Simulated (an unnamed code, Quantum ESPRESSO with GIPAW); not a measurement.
# MgF2: working out the 25Mg quadrupolar coupling

A plane-wave PAW calculation (PBEsol, the unnamed code) gives this electric field gradient, in 10²¹ V/m² and Cartesian axes, at one Mg site of MgF2 (atom 1; MgF5; site symmetry mm2):

```
      0.3104        0.0000        0.0000
      0.0000       -0.9224        0.0000
      0.0000        0.0000        0.6120
```

25Mg has spin 5/2, Q = 0.1994 barn and |γ|/2π = 2.6083 MHz/T. The cell is the Imma form of a database entry, atoms relaxed, static and at 0 K. 

**Task.** Find C_Q, η_Q and ν_Q, and the shift and width of the central transition under fast MAS at 11.7 T and 14.1 T.

1. The tensor is symmetric and traceless. Its eigenvalues, ordered by size, are V_xx = 0.3104, V_yy = 0.6120 and V_zz = -0.9224.

2. η_Q = (V_xx − V_yy)/V_zz = 0.327.

3. C_Q = eQV_zz/h. One unit of 10²¹ V/m² with one barn gives 24.18 MHz, so C_Q = 24.18 × 0.1994 × −0.9224 = -4.447 MHz. A spectrum shows its size, not its sign.

4. ν_Q = 3C_Q/[2I(2I−1)] = 0.667 MHz in size, and P_Q = |C_Q|√(1 + η²/3) = 4.526 MHz.

5. The resonances lie at ν0 = 30.52 and 36.78 MHz, so ν_Q/ν0 is 0.022 at most and second order holds. The centre of gravity moves by δ_Q = −(3/40)(P_Q/ν0)² F × 10⁶ ppm, with F = [I(I+1) − 3/4]/[I²(2I−1)²] = 0.08: -132 ppm at 11.7 T and -90.9 ppm at 14.1 T.

6. Summing the second-order term over orientations gives a full width of 304 ppm (9.3 kHz) and 209 ppm (7.7 kHz). In ppm both fall as 1/B²: (11.7/14.1)² = 0.689. The spinning rate must pass the static width for this shape to show cleanly.

Measured cost: 1.1 s on 4 threads of Arm Neoverse V1, shared host (unnamed code, SCF and fields at the nuclei, PBEsol, MgF2, 6 atoms, k-mesh 5×5×5, cutoff 420 eV).

[Banner, clock, file and message-heading lines were taken out of the pw.x and gipaw.x logs.]

[Logs are printed without paths, hosts, clocks, repeated set-up lines and the standing remarks that a program may print on its own settings, such as how far it seeks lower states.]

[Hosts, paths, dates, database ids (printed as entryN), source tags and the programs' standing remarks are cut or masked in the printed files.]

[This study's Quantum ESPRESSO runs used a patched development version (8.0dev).]
